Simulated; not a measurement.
# Tuning the hybrid under G0W0: MoS2 (P6_3/mmc), part 2 of 2

How do the start's gap and the G0W0 gap of MoS2 (P6_3/mmc) follow the exact-exchange fraction?

G0W0 on a series of starts, plane waves, PAW. Known limits of the many-body steps: not at the basis limit; no spin-orbit coupling; coarse k mesh.

So far. Step 6 (Start PBE with 50 % exact exchange): Against the run with 6×6×2 mesh, 447 empty bands, screening to 150 eV on PBE with 40 % exact exchange, the gap moves by +0.13 eV, while the start moved by +0.48 eV.

The database entry behind the starting cell differs from later determinations by our own check (about 0.3 % long), so it need not match the best structure at ambient conditions.

In doubt: masses and optical values from hybrid runs of this build are listed as unsure, which bears on the screening that GW takes from such a start.

## 7. Start PBE with 75 % exact exchange

This step: G0W0 on PBE (exact-exchange fraction 0.75), plane waves, PAW.

Input file input.yaml:

```yaml
crystal:
  lattice:
    - [3.169, 0.0, 0.0]
    - [-1.5845, 2.7444345046, 0.0]
    - [0.0, 0.0, 12.324]
  atoms:
    - { symbol: Mo, position: [0.3333333333, 0.6666666667, 0.25] }
    - { symbol: Mo, position: [0.6666666667, 0.3333333333, 0.75] }
    - { symbol: S, position: [0.3333333333, 0.6666666667, 0.623] }
    - { symbol: S, position: [0.6666666667, 0.3333333333, 0.123] }
    - { symbol: S, position: [0.3333333333, 0.6666666667, 0.877] }
    - { symbol: S, position: [0.6666666667, 0.3333333333, 0.377] }
kpoints:
  mp_grid: { grid: [6, 6, 2] }
hamiltonian:
  xc: { exchange: pbe, correlation: pbe, exx: { coeff: 0.75 } }
scf:
  occupations: { method: fixed }
gw:
  n_empty_bands: 447
  ecut_chi: 150.0
  qp_bands: [v2, c2]
  qp_kpoints: band_edges
  screening: { model: contour_deformation }
```

Command:

```bash
dft run input.yaml --threads 3 --pin off --max-ram 92160MiB --backend cuda --events-out ev --progress --plain --runs-dir out --devices 1 --max-vram 13GiB  # rebuilt from the run's record
```

Numbers of over 12 decimals in the logs are rounded to 6 here.

Output:

```text
GPUs: using 1 of 1 available (devices: 1).
[...]
GPU FFT provider: cuFFT
GPU libraries: cuBLAS 13.8.2, cuFFT 12.4.0, cuSOLVER 12.3.4
Crystal: 6 atoms, lattice volume = 107.183 Å³
Basis set: ecut = 420 eV, 2081 PW (Γ)
Bands: 32, of which v1, the nominal top of the filled ones, is band 26 counted from 1 (25 counted from 0)
Symmetry: 24 space group operations
[...]
k-points: 14 of 72
[...]
1    27     15.2562   -13.1464    -3.9227   -15.6012  0.8354    13.7991    13.7883  root
     1    28     15.2562   -13.1464    -3.9227   -15.6012  0.8354    13.7991    13.7883  root
[...]
13    25      8.1271   -18.6506     0.1418   -19.7332  0.8391     9.3470     9.3515  root
    13    26      8.1271   -18.6506     0.1418   -19.7332  0.8391     9.3470     9.3515  root
    13    27     13.1060   -15.7852    -3.2965   -18.1436  0.8337    12.1712    12.1678  root
    13    28     13.1060   -15.7852    -3.2965   -18.1436  0.8337    12.1712    12.1678  root
[key lines of the parts left out:]
Free energy (F): -13544.453325 eV
Fermi energy:    8.546997 eV
```

Elapsed: 69 s, on 1 × NVIDIA H100 80GB HBM3 (shared by 6 runs) with 3 threads of AMD EPYC 7R13 (Zen 3), shared host; peak memory 2 GiB.

This step gave:

- bands summed: 473
- RPA ε∞ on this mesh (eigenvalues): 3.480, 6.428, 6.428
- plane waves in the screening matrix: 463
- G0W0 gap on the mesh: 2.167 eV
- k of the valence top: 0, 0, 0
- k of the conduction bottom: 0.3333, 0.3333, 0
- starting gap on the mesh: 4.558 eV
- least direct G0W0 gap on the computed points: 2.717 eV

Against the run with 6×6×2 mesh, 447 empty bands, screening to 150 eV on PBE with 50 % exact exchange, the gap moves by +0.25 eV, while the start moved by +1.21 eV.

## 8. Start Hartree-Fock

This step: G0W0 on Hartree-Fock, plane waves, PAW.

Edit input.yaml of step 7 so:

```diff
@@ -15,3 +15,3 @@
 hamiltonian:
-  xc: { exchange: pbe, correlation: pbe, exx: { coeff: 0.75 } }
+  xc: hf
 scf:
```

Output:

```text
GPUs: using 1 of 1 available (devices: 1).
[...]
GPU FFT provider: cuFFT
GPU libraries: cuBLAS 13.8.2, cuFFT 12.4.0, cuSOLVER 12.3.4
Crystal: 6 atoms, lattice volume = 107.183 Å³
Basis set: ecut = 420 eV, 2081 PW (Γ)
Bands: 32, of which v1, the nominal top of the filled ones, is band 26 counted from 1 (25 counted from 0)
Symmetry: 24 space group operations
[...]
k-points: 14 of 72
[...]
1    27     17.6342   -13.0754    -3.5740   -13.1007  0.8516    14.1331    14.0855  root
     1    28     17.6342   -13.0754    -3.5740   -13.1007  0.8516    14.1331    14.0855  root
[...]
13    25      9.0368   -18.4196     0.2599   -18.3440  0.8579     9.2211     9.2212  root
    13    26      9.0368   -18.4196     0.2599   -18.3440  0.8579     9.2211     9.2212  root
    13    27     14.7993   -15.9591    -2.7787   -16.0349  0.8525    12.1157    12.0963  root
    13    28     14.7993   -15.9591    -2.7787   -16.0349  0.8525    12.1157    12.0963  root
[key lines of the parts left out:]
Free energy (F): -13361.528927 eV
Fermi energy:    9.145647 eV
```

Run time: 72 s. Hardware: 1 × NVIDIA H100 80GB HBM3 (shared by 6 runs) with 3 threads; peak memory 2.2 GiB; 95 s of CPU time.

Numbers from this step:

| Quantity | Value |
| --- | --- |
| bands summed | 473 |
| RPA ε∞ on this mesh (eigenvalues) | 3.109, 5.465, 5.465 |
| plane waves in the screening matrix | 463 |
| G0W0 gap on the mesh | 2.207 eV |
| k of the valence top | 0, 0, 0 |
| k of the conduction bottom | 0.3333, 0.3333, 0 |
| starting gap on the mesh | 5.652 eV |
| least direct G0W0 gap on the computed points | 2.779 eV |

Against the run with 6×6×2 mesh, 447 empty bands, screening to 150 eV on PBE with 75 % exact exchange, the gap moves by +0.04 eV, while the start moved by +1.09 eV.

## 9. The series

All with 6×6×2 mesh, 447 empty bands, screening to 150 eV. The hybrids mix exact exchange into PBE; the row at zero is PBE, and that at one is Hartree-Fock, without correlation. Times are wall times on 1 × NVIDIA H100 80GB HBM3 (shared by 6 runs) with 3 threads of AMD EPYC 7R13 (Zen 3), shared host, good to a factor of about two.

```csv
exact-exchange fraction,starting gap (eV),G0W0 gap (eV),shift (eV),mean RPA ε∞,time
0,0.89,1.24,+0.36,12.08,23 s
0.15,1.61,1.45,−0.15,9.55,86 s
0.2,1.86,1.52,−0.34,8.94,83 s
0.4,2.87,1.78,−1.09,7.18,70 s
0.5,3.35,1.91,−1.44,6.56,58 s
0.75,4.56,2.17,−2.39,5.45,69 s
1,5.65,2.21,−3.45,4.68,72 s
```

The parts of the quasiparticle energy at the two band edges (eV; QP = start + Σx + Σc − Vxc):

```csv
run,edge,start,Σx,Σc,Vxc,Z,QP
PBE,valence top,10.90,-19.74,0.47,-19.18,0.74,10.81
PBE,conduction bottom,11.78,-13.37,-3.92,-17.56,0.75,12.05
Hartree-Fock,valence top,9.02,-20.18,0.91,-20.14,0.85,9.89
Hartree-Fock,conduction bottom,14.80,-15.96,-2.78,-16.04,0.85,12.09
```

For a hybrid start, Vxc holds its share of exact exchange. Where G0W0 reorders the edges (Hartree-Fock), the two states listed lie further apart at the start than the starting gap.

## 10. What came out

| Quantity | Value |
| --- | --- |
| PBE | start 0.89 eV, G0W0 1.24 eV |
| PBE with 15 % exact exchange | start 1.61 eV, G0W0 1.45 eV |
| PBE with 20 % exact exchange | start 1.86 eV, G0W0 1.52 eV |
| PBE with 40 % exact exchange | start 2.87 eV, G0W0 1.78 eV |
| PBE with 50 % exact exchange | start 3.35 eV, G0W0 1.91 eV |
| PBE with 75 % exact exchange | start 4.56 eV, G0W0 2.17 eV |
| Hartree-Fock | start 5.65 eV, G0W0 2.21 eV |
| known limits | not at the basis limit; no spin-orbit coupling; coarse k mesh |

**Reading.** From 0 to 1 the starting gap changes by +4.77 eV and the G0W0 gap by +0.97 eV, while the mean ε∞ goes from 12.08 to 4.68. The correction changes sign near 0.10, where start and G0W0 agree at about 1.39 eV; one over ε∞ there is 0.10. Bands and cutoff are finite, so the gap is not at the basis limit. The miss can reach some tenths of an eV and take either sign; the mesh is an error of its own. The 6×6×2 mesh is coarse for this cell (its supercell is 19 Å along the shortest edge). The RPA ε∞ on it, from the PBE start, is 6.23 and 15.01; such meshes misread the long-range screening, most where the gap is narrow. The program warns that the mesh is coarse for exact exchange, which bears on the hybrid start's gap. The many-body steps are scalar-relativistic: spin-orbit coupling is not in them.

[Paths, hosts, dates, memory and timing lines, banners, echoed tables and standing remarks are left out of the program output.]

[Logs are printed without paths, hosts, clocks, repeated set-up lines and the standing remarks that a program may print on its own settings, such as how far it seeks lower states.]

[Runs of the session that timed out or met a known fault of the program may be left out.]

[Cells called generated may have been cut or substituted from an entry of the Crystallography Open Database or the Materials Project.]

[Hosts, paths, dates, database ids (printed as entryN), source tags and the programs' standing remarks are cut or masked in the printed files.]
